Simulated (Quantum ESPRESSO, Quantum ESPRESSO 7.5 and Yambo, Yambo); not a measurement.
# PbSe (Clausthalite): G0W0 with Yambo, start to end

Wanted: ground state, empty states, screening and self-energy for PbSe (Clausthalite).

Program: Quantum ESPRESSO 7.5 and Yambo 5.3.0. Level of theory: PBE and many-body steps on it, plane waves. Results are calculated unless marked as measured.

## Step 1: Set-up

It takes space group Fm-3m (No. 225, cubic). Conventional cell: a = 6.121 Å, b = 6.121 Å, c = 6.121 Å, α = 90.00°, β = 90.00°, γ = 90.00°. Nearest to Pb lie 6 Se at 3.06 Å. Se has 6 Pb at 3.06 Å nearest. Farther neighbours and most contacts between anions are not listed.

The cell and positions come from the Crystallography Open Database and are kept as given unless a step says otherwise. Spin-orbit coupling is left out unless a step names it.

## Step 2: Ground state

This step: Quantum ESPRESSO 7.5; DFT, PBE, plane waves, norm-conserving pseudopotentials.

The ground-state density comes first.

The input, pw.in:

```
&control
  calculation = 'scf'
  prefix = 'x'
  outdir = 'o'
  pseudo_dir = 'pseudo'
/
&system
  ibrav = 0
  nat = 2
  ntyp = 2
  ecutwfc = 104.0
  nbnd = 28
  force_symmorphic = .true.
/
&electrons
  conv_thr = 1e-10
  electron_maxstep = 80
  mixing_beta = 0.5
/
ATOMIC_SPECIES
  Pb 207.2 Pb.upf
  Se 78.971 Se.upf
CELL_PARAMETERS angstrom
  -0.0000000000 3.0606500000 3.0606500000
  3.0606500000 -0.0000000000 3.0606500000
  3.0606500000 3.0606500000 -0.0000000000
ATOMIC_POSITIONS crystal
  Pb 0.0000000000 0.0000000000 0.0000000000
  Se 0.5000000000 0.5000000000 0.5000000000
K_POINTS automatic
  6 6 6 0 0 0
```

On the command line:

```console
$ OMP_NUM_THREADS=1 mpirun -n 4 pw.x -nk 4 -in pw.in > pw.out
```

Output:

```text
Program PWSCF v.7.5 starts

     This program is part of the open-source Quantum ESPRESSO suite
     for quantum simulation of materials; please cite
         "P. Giannozzi et al., J. Phys.:Condens. Matter 21 395502 (2009);
         "P. Giannozzi et al., J. Phys.:Condens. Matter 29 465901 (2017);
         "P. Giannozzi et al., J. Chem. Phys. 152 154105 (2020);
     in publications or presentations arising from this work. More details at
     Message from routine setup:
     using ibrav=0 with symmetry is DISCOURAGED, use correct ibrav instead

     G-vector sticks info

     bravais-lattice index     =            0
     lattice parameter (alat)  =       8.1795  a.u.
     unit-cell volume          =     386.9614 (a.u.)^3
     number of atoms/cell      =            2
     number of atomic types    =            2
     number of electrons       =        46.00
     number of Kohn-Sham states=           28
     kinetic-energy cutoff     =     104.0000  Ry
     charge density cutoff     =     416.0000  Ry
     scf convergence threshold =      1.0E-10
     mixing beta               =       0.5000
     number of iterations used =            8  plain     mixing
     Exchange-correlation= PBE
                           (   1   4   3   4   0   0   0)

     celldm(1)=   8.179515  celldm(2)=   0.000000  celldm(3)=   0.000000
     celldm(4)=   0.000000  celldm(5)=   0.000000  celldm(6)=   0.000000

     crystal axes: (cart. coord. in units of alat)
               a(1) = (  -0.000000   0.707107   0.707107 )
               a(2) = (   0.707107  -0.000000   0.707107 )
               a(3) = (   0.707107   0.707107  -0.000000 )

     reciprocal axes: (cart. coord. in units 2 pi/alat)
               b(1) = ( -0.707107  0.707107  0.707107 )
               b(2) = (  0.707107 -0.707107  0.707107 )
               b(3) = (  0.707107  0.707107 -0.707107 )
     Pseudo is Norm-conserving + core correction, Zval = 22.0
     Generated using ONCVPSP code by D. R. Hamann
     Using radial grid of 1692 points,  7 beta functions with:
     Pseudo is Norm-conserving + core correction, Zval = 24.0
     Generated using ONCVPSP code by D. R. Hamann
     Using radial grid of 1214 points,  6 beta functions with:
     Pb               22.00   207.20000     Pb( 1.00)
     Se               24.00    78.97100     Se( 1.00)

     48 Sym. Ops., with inversion, found

   Cartesian axes

     site n.     atom                  positions (alat units)
         1        Pb     tau(   1) = (   0.0000000   0.0000000   0.0000000  )
         2        Se     tau(   2) = (   0.7071068   0.7071068   0.7071068  )

     number of k points=    16
                       cart. coord. in units 2pi/alat
        k(    1) = (   0.0000000   0.0000000   0.0000000), wk =   0.0092593
        k(    2) = (   0.1178511   0.1178511  -0.1178511), wk =   0.0740741
        k(    3) = (   0.2357023   0.2357023  -0.2357023), wk =   0.0740741
        k(    4) = (  -0.3535534  -0.3535534   0.3535534), wk =   0.0370370
        k(    5) = (   0.2357023   0.0000000  -0.0000000), wk =   0.0555556
        k(    6) = (   0.3535534   0.1178511  -0.1178511), wk =   0.2222222
        k(    7) = (  -0.2357023  -0.4714045   0.4714045), wk =   0.2222222
        k(    8) = (  -0.1178511  -0.3535534   0.3535534), wk =   0.2222222
        k(    9) = (   0.0000000  -0.2357023   0.2357023), wk =   0.1111111
        k(   10) = (   0.4714045   0.0000000  -0.0000000), wk =   0.0555556
     [... 4 further rows ...]
        k(   15) = (  -0.1178511  -0.3535534   0.5892557), wk =   0.2222222
        k(   16) = (  -0.7071068   0.2357023   0.0000000), wk =   0.1111111

     Dense  grid:    55369 G-vectors     FFT dimensions: (  54,  54,  54)

     Initial potential from superposition of free atoms

     starting charge      45.9978, renormalised to      46.0000
     Starting wfcs are   26 randomized atomic wfcs +    2 random wfcs

     per-process dynamical memory:    47.2 Mb

     Self-consistent Calculation

     iteration #  1     ecut=   104.00 Ry     beta= 0.50

     Threshold (ethr) on eigenvalues was too large:
     Diagonalizing with lowered threshold

     total energy              =   -1096.16120471 Ry
     estimated scf accuracy    <       0.07404077 Ry

     iteration #  2     ecut=   104.00 Ry     beta= 0.50

     total energy              =   -1096.17971315 Ry
     estimated scf accuracy    <       0.00835290 Ry

     iteration #  3     ecut=   104.00 Ry     beta= 0.50

     total energy              =   -1096.18146416 Ry
     estimated scf accuracy    <       0.00068357 Ry

     iteration #  4     ecut=   104.00 Ry     beta= 0.50

     total energy              =   -1096.18153800 Ry
     estimated scf accuracy    <       0.00003377 Ry

     iteration #  5     ecut=   104.00 Ry     beta= 0.50

     total energy              =   -1096.18154001 Ry
     estimated scf accuracy    <       0.00002711 Ry

     iteration #  6     ecut=   104.00 Ry     beta= 0.50

     total energy              =   -1096.18154445 Ry
     estimated scf accuracy    <       0.00000008 Ry

     iteration #  7     ecut=   104.00 Ry     beta= 0.50

     total energy              =   -1096.18154449 Ry
     estimated scf accuracy    <       0.00000006 Ry

     iteration #  8     ecut=   104.00 Ry     beta= 0.50

     total energy              =   -1096.18154450 Ry
     estimated scf accuracy    <          2.0E-09 Ry

     iteration #  9     ecut=   104.00 Ry     beta= 0.50

     End of self-consistent calculation

          k = 0.0000 0.0000 0.0000 (  6879 PWs)   bands (ev):

  -196.7045-136.1827-136.1827-136.1827-128.8479 -70.5358 -70.5358 -70.5358
   -36.3532 -36.3532 -36.3513 -36.3513 -36.3513  -5.9442  -5.9442  -5.9442
    -5.9403  -5.9403  -2.6984   4.5885   9.0191   9.0191   9.0191  15.6108
    15.6108  15.6108  17.4276  17.4276

          k = 0.1179 0.1179-0.1179 (  6928 PWs)   bands (ev):

  -196.7045-136.1827-136.1827-136.1827-128.8479 -70.5359 -70.5358 -70.5358
   -36.3532 -36.3532 -36.3513 -36.3513 -36.3513  -5.9473  -5.9473  -5.9432
    -5.9352  -5.9352  -2.4916   3.9323   9.0918   9.0918   9.4696  14.0323
    14.5608  14.5608  17.2315  18.0070

          k = 0.2357 0.2357-0.2357 (  6952 PWs)   bands (ev):

  -196.7045-136.1827-136.1827-136.1827-128.8479 -70.5359 -70.5358 -70.5358
   -36.3532 -36.3532 -36.3513 -36.3512 -36.3512  -5.9594  -5.9594  -5.9418
    -5.9189  -5.9189  -1.9786   2.7264   9.2882   9.2882  10.2250  12.2436
    13.1815  13.1815  17.9992  19.4646

          k =-0.3536-0.3536 0.3536 (  6934 PWs)   bands (ev):

     [... further k-points ...]

     highest occupied, lowest unoccupied level (ev):    10.8961   11.1937

!    total energy              =   -1096.18154450 Ry
     estimated scf accuracy    <          7.3E-11 Ry

     The total energy is the sum of the following terms:
     one-electron contribution =    -849.94194583 Ry
     hartree contribution      =     399.07013860 Ry
     xc contribution           =    -125.69271700 Ry
     ewald contribution        =    -519.61702027 Ry

     convergence has been achieved in   9 iterations

     XML data file, charge density, pseudopotentials, collected wavefunctions

=------------------------------------------------------------------------------=
   JOB DONE.
=------------------------------------------------------------------------------=
```

The job ended after 18 s (4 MPI ranks of Arm Neoverse V1, shared host; peak memory 0.38 GiB; 71 s of CPU time).

This step gave:

```
total energy               : -14914.3097 eV
gap                        : 0.2975 eV
k of the valence top       : 0, 0, -0.5
k of the conduction bottom : 0, 0, -0.5
least direct gap           : 0.2975 eV
```

The gap is direct, at (0.000, 0.000, -0.500).

## Step 3: Bands along the symmetry lines

Levels along a band path, at the cheap level, show where the edges lie and whether the meshes to come will hold them.

The input, pw.in:

```
&control
  calculation = 'bands'
  prefix = 'x'
  outdir = 'o'
  pseudo_dir = 'pseudo'
/
&system
  ibrav = 0
  nat = 2
  ntyp = 2
  ecutwfc = 104.0
  nbnd = 29
  force_symmorphic = .true.
/
&electrons
  conv_thr = 1e-9
  electron_maxstep = 80
  diago_full_acc = .true.
  diago_thr_init = 5e-6
/
ATOMIC_SPECIES
  Pb 207.2 Pb.upf
  Se 78.971 Se.upf
CELL_PARAMETERS angstrom
  -0.0000000000 3.0606500000 3.0606500000
  3.0606500000 -0.0000000000 3.0606500000
  3.0606500000 3.0606500000 -0.0000000000
ATOMIC_POSITIONS crystal
  Pb 0.0000000000 0.0000000000 0.0000000000
  Se 0.5000000000 0.5000000000 0.5000000000
K_POINTS crystal
  50
  0.00000000 0.00000000 0.00000000 1
  0.06250000 0.00000000 0.06250000 1
  0.12500000 0.00000000 0.12500000 1
  0.18750000 0.00000000 0.18750000 1
  0.25000000 0.00000000 0.25000000 1
  0.31250000 0.00000000 0.31250000 1
  0.37500000 0.00000000 0.37500000 1
  0.43750000 0.00000000 0.43750000 1
  0.50000000 0.00000000 0.50000000 1
  0.51562500 0.03125000 0.51562500 1
  0.53125000 0.06250000 0.53125000 1
  0.54687500 0.09375000 0.54687500 1
  0.56250000 0.12500000 0.56250000 1
  0.57812500 0.15625000 0.57812500 1
  0.59375000 0.18750000 0.59375000 1
  0.60937500 0.21875000 0.60937500 1
  0.62500000 0.25000000 0.62500000 1
  0.37500000 0.37500000 0.75000000 1
  0.32812500 0.32812500 0.65625000 1
  0.28125000 0.28125000 0.56250000 1
  0.23437500 0.23437500 0.46875000 1
  0.18750000 0.18750000 0.37500000 1
  0.14062500 0.14062500 0.28125000 1
  0.09375000 0.09375000 0.18750000 1
  0.04687500 0.04687500 0.09375000 1
  0.00000000 0.00000000 0.00000000 1
  0.06250000 0.06250000 0.06250000 1
  0.12500000 0.12500000 0.12500000 1
  0.18750000 0.18750000 0.18750000 1
  0.25000000 0.25000000 0.25000000 1
  0.31250000 0.31250000 0.31250000 1
  0.37500000 0.37500000 0.37500000 1
  0.43750000 0.43750000 0.43750000 1
  0.50000000 0.50000000 0.50000000 1
  0.50000000 0.46875000 0.53125000 1
  0.50000000 0.43750000 0.56250000 1
  0.50000000 0.40625000 0.59375000 1
  0.50000000 0.37500000 0.62500000 1
  0.50000000 0.34375000 0.65625000 1
  0.50000000 0.31250000 0.68750000 1
  0.50000000 0.28125000 0.71875000 1
  0.50000000 0.25000000 0.75000000 1
  0.50000000 0.21875000 0.71875000 1
  0.50000000 0.18750000 0.68750000 1
  0.50000000 0.15625000 0.65625000 1
  0.50000000 0.12500000 0.62500000 1
  0.50000000 0.09375000 0.59375000 1
  0.50000000 0.06250000 0.56250000 1
  0.50000000 0.03125000 0.53125000 1
  0.50000000 0.00000000 0.50000000 1
```

Output:

```text
[banner, memory and clock lines left out]
Program PWSCF v.7.5 starts

     Atomic positions and unit cell read from directory:
     o/x.save/

     Message from routine setup:
     using ibrav=0 with symmetry is DISCOURAGED, use correct ibrav instead

     G-vector sticks info

     bravais-lattice index     =            0
     lattice parameter (alat)  =       8.1795  a.u.
     unit-cell volume          =     386.9614 (a.u.)^3
     number of atoms/cell      =            2
     number of atomic types    =            2
     number of electrons       =        46.00
     number of Kohn-Sham states=           29
     kinetic-energy cutoff     =     104.0000  Ry
     charge density cutoff     =     416.0000  Ry
     Exchange-correlation= PBE
                           (   1   4   3   4   0   0   0)

     celldm(1)=   8.179515  celldm(2)=   0.000000  celldm(3)=   0.000000
     celldm(4)=   0.000000  celldm(5)=   0.000000  celldm(6)=   0.000000

     crystal axes: (cart. coord. in units of alat)
               a(1) = (  -0.000000   0.707107   0.707107 )
               a(2) = (   0.707107  -0.000000   0.707107 )
               a(3) = (   0.707107   0.707107  -0.000000 )

     reciprocal axes: (cart. coord. in units 2 pi/alat)
               b(1) = ( -0.707107  0.707107  0.707107 )
               b(2) = (  0.707107 -0.707107  0.707107 )
               b(3) = (  0.707107  0.707107 -0.707107 )
     Pseudo is Norm-conserving + core correction, Zval = 22.0
     Generated using ONCVPSP code by D. R. Hamann
     Using radial grid of 1692 points,  7 beta functions with:
     Pseudo is Norm-conserving + core correction, Zval = 24.0
     Generated using ONCVPSP code by D. R. Hamann
     Using radial grid of 1214 points,  6 beta functions with:
     Pb               22.00   207.20000     Pb( 1.00)
     Se               24.00    78.97100     Se( 1.00)

     48 Sym. Ops., with inversion, found

   Cartesian axes

     site n.     atom                  positions (alat units)
         1        Pb     tau(   1) = (   0.0000000   0.0000000   0.0000000  )
         2        Se     tau(   2) = (   0.7071068   0.7071068   0.7071068  )

     number of k points=    50
                       cart. coord. in units 2pi/alat
        k(    1) = (   0.0000000   0.0000000   0.0000000), wk =   0.0400000
        k(    2) = (   0.0000000   0.0883883   0.0000000), wk =   0.0400000
        k(    3) = (   0.0000000   0.1767767   0.0000000), wk =   0.0400000
[...]
[... 38 further rows ...]
        k(   49) = (   0.0441942   0.7071068   0.0000000), wk =   0.0400000
        k(   50) = (   0.0000000   0.7071068   0.0000000), wk =   0.0400000

     Dense  grid:    55369 G-vectors     FFT dimensions: (  54,  54,  54)

     The potential is recalculated from file :
     o/x.save/charge-density

     Starting wfcs are   26 randomized atomic wfcs +    3 random wfcs

     Band Structure Calculation

     End of band structure calculation

          k = 0.0000 0.0000 0.0000 (  6879 PWs)   bands (ev):

  -196.7043-136.1826-136.1826-136.1826-128.8480 -70.5359 -70.5359 -70.5359
   -36.3531 -36.3531 -36.3512 -36.3512 -36.3512  -5.9442  -5.9442  -5.9442
    -5.9403  -5.9403  -2.6984   4.5885   9.0191   9.0191   9.0191  15.6108
    15.6108  15.6108  17.4276  17.4276  17.4276

          k = 0.0000 0.0884 0.0000 (  6907 PWs)   bands (ev):

  -196.7043-136.1826-136.1826-136.1826-128.8480 -70.5359 -70.5359 -70.5359
   -36.3531 -36.3531 -36.3512 -36.3512 -36.3512  -5.9449  -5.9427  -5.9426
[...]
15.5429  15.5429  17.0840  17.7122  17.7122

          k = 0.0000 0.1768 0.0000 (  6923 PWs)   bands (ev):

  -196.7043-136.1826-136.1826-136.1826-128.8480 -70.5359 -70.5359 -70.5359
[...]
15.4629  15.4629  16.4907  18.4244  18.4244

          k =-0.0000 0.2652 0.0000 (  6935 PWs)   bands (ev):

[...]
k = 0.0000 0.4419-0.0000 (  6947 PWs)   bands (ev):

[...]
k =-0.0000 0.5303 0.0000 (  6955 PWs)   bands (ev):

[...]
k = 0.0000 0.6187-0.0000 (  6946 PWs)   bands (ev):

[...]
k = 0.4640 0.4640-0.0000 (  6901 PWs)   bands (ev):

[...]
k = 0.3315 0.3315-0.0000 (  6927 PWs)   bands (ev):

[...]
k = 0.3094 0.7071-0.0000 (  6898 PWs)   bands (ev):

[...]
k = 0.2210 0.7071-0.0000 (  6924 PWs)   bands (ev):

[...]
k = 0.1768 0.7071-0.0000 (  6928 PWs)   bands (ev):

[...]
k = 0.0442 0.7071 0.0000 (  6956 PWs)   bands (ev):

  -196.7043-136.1826-136.1826-136.1826-128.8480 -70.5360 -70.5359 -70.5359
[...]
16.3552  16.5403  16.9219  22.3059  22.6609

          k = 0.0000 0.7071 0.0000 (  6918 PWs)   bands (ev):

  -196.7043-136.1826-136.1826-136.1826-128.8480 -70.5360 -70.5359 -70.5359
   -36.3532 -36.3531 -36.3512 -36.3511 -36.3511  -6.0679  -5.9622  -5.9213
    -5.8997  -5.8997  -1.2656   3.5125   5.9176   7.6646   7.6646  14.6027
    16.5079  16.5079  16.9439  22.2420  22.5507

     XML data file, pseudopotentials, collected wavefunctions
```

Wall time 12 s (4 MPI ranks); peak memory 0.31 GiB; 46 s of CPU time.

Numbers from this step:

```yaml
gap: 0.2975 eV
k_of_the_valence_top: 0.5, 0.5, 0.5
k_of_the_conduction_bottom: 0.5, 0.5, 0.5
least_direct_gap: 0.2975 eV
```

The gap is 0.298 eV, as in the run before at this level.

Electronic bands along the path, in eV, zero at the top of the highest filled band:

| point | band 20 | band 21 | band 22 | band 23 | band 24 | band 25 | band 26 | band 27 |
| --- | --- | --- | --- | --- | --- | --- | --- | --- |
| Γ | -6.31 | -1.88 | -1.88 | -1.88 | 4.71 | 4.71 | 4.71 | 6.53 |
| halfway | -7.38 | -2.60 | -2.60 | -1.63 | 2.40 | 4.56 | 4.76 | 4.76 |
| X | -7.38 | -4.98 | -3.23 | -3.23 | 3.71 | 5.61 | 5.61 | 6.05 |
| halfway | -7.60 | -4.87 | -3.10 | -2.99 | 3.86 | 5.10 | 5.33 | 5.88 |
| U | -8.04 | -4.57 | -2.72 | -2.39 | 3.40 | 4.02 | 5.44 | 5.84 |
| jump to K | -8.04 | -4.57 | -2.72 | -2.39 | 3.40 | 4.02 | 5.44 | 5.84 |
| halfway | -7.80 | -2.89 | -1.38 | -0.43 | 1.26 | 2.18 | 4.21 | 7.17 |
| Γ | -6.31 | -1.88 | -1.88 | -1.88 | 4.71 | 4.71 | 4.71 | 6.53 |
| halfway | -7.57 | -1.72 | -1.72 | -1.05 | 2.17 | 2.92 | 2.92 | 6.54 |
| L | -8.80 | -1.47 | -1.47 | 0.00 | 0.30 | 1.70 | 1.70 | 8.56 |
| halfway | -8.47 | -3.25 | -2.87 | -0.82 | 1.40 | 3.43 | 4.11 | 7.63 |
| W | -8.02 | -4.23 | -4.23 | -0.79 | 1.89 | 4.95 | 4.96 | 7.74 |
| halfway | -7.73 | -4.77 | -3.56 | -2.24 | 3.83 | 4.12 | 5.72 | 6.14 |
| X | -7.38 | -4.98 | -3.23 | -3.23 | 3.71 | 5.61 | 5.61 | 6.05 |

The electronic bands as a text plot (rows in eV, shown from -8.0 to 6.3 only):

```
    6.0 | +          ++++ +                                  ++++
    5.4 |  ++     +++++++++                                ++   +
    4.8 |++++++++++    ++  +++       ++++              ++++++  +
    4.2 | +     +++      ++   ++++++++  +++           ++     ++
    3.6 |       ++ ++++++++        ++    +++         ++      + ++
    3.0 |                  +       ++      ++       ++
    2.4 |  ++ ++           +++  +++         +++     +       +
    1.8 |    +              ++++ ++          +++++++   +++++
    1.2 |                     +++              +     ++
    0.6 |                                       + +++
    0.0 |                                       *+**
   -0.6 |                     *****          ***    *******
   -1.1 |  ***              **  *  **      **              **
   -1.7 |**   **           ***** ********************
   -2.3 |  *****         ***     ****               **       **
   -2.9 |       ***********     *                    **        **
   -3.5 |                   ****                      **     ****
   -4.1 |         *        *                            *****
   -4.7 |          ********                                 *****
   -5.3 |
   -5.9 |
   -6.5 |****                        ******
   -7.1 |    ***     *           ****      *
   -7.7 |       ***** ****      *           *              ******
         Γ           X  U|K            Γ         L        W     X
```

[end of part 1 of 3]

[Paths, hosts, dates, memory and timing lines, banners, echoed tables and standing remarks are left out of the program output.]

[Logs are printed without paths, hosts, clocks, repeated set-up lines and the standing remarks that a program may print on its own settings, such as how far it seeks lower states.]

[Runs of the session that timed out or met a known fault of the program may be left out.]

[Hosts, paths, dates, database ids (printed as entryN), source tags and the programs' standing remarks are cut or masked in the printed files.]
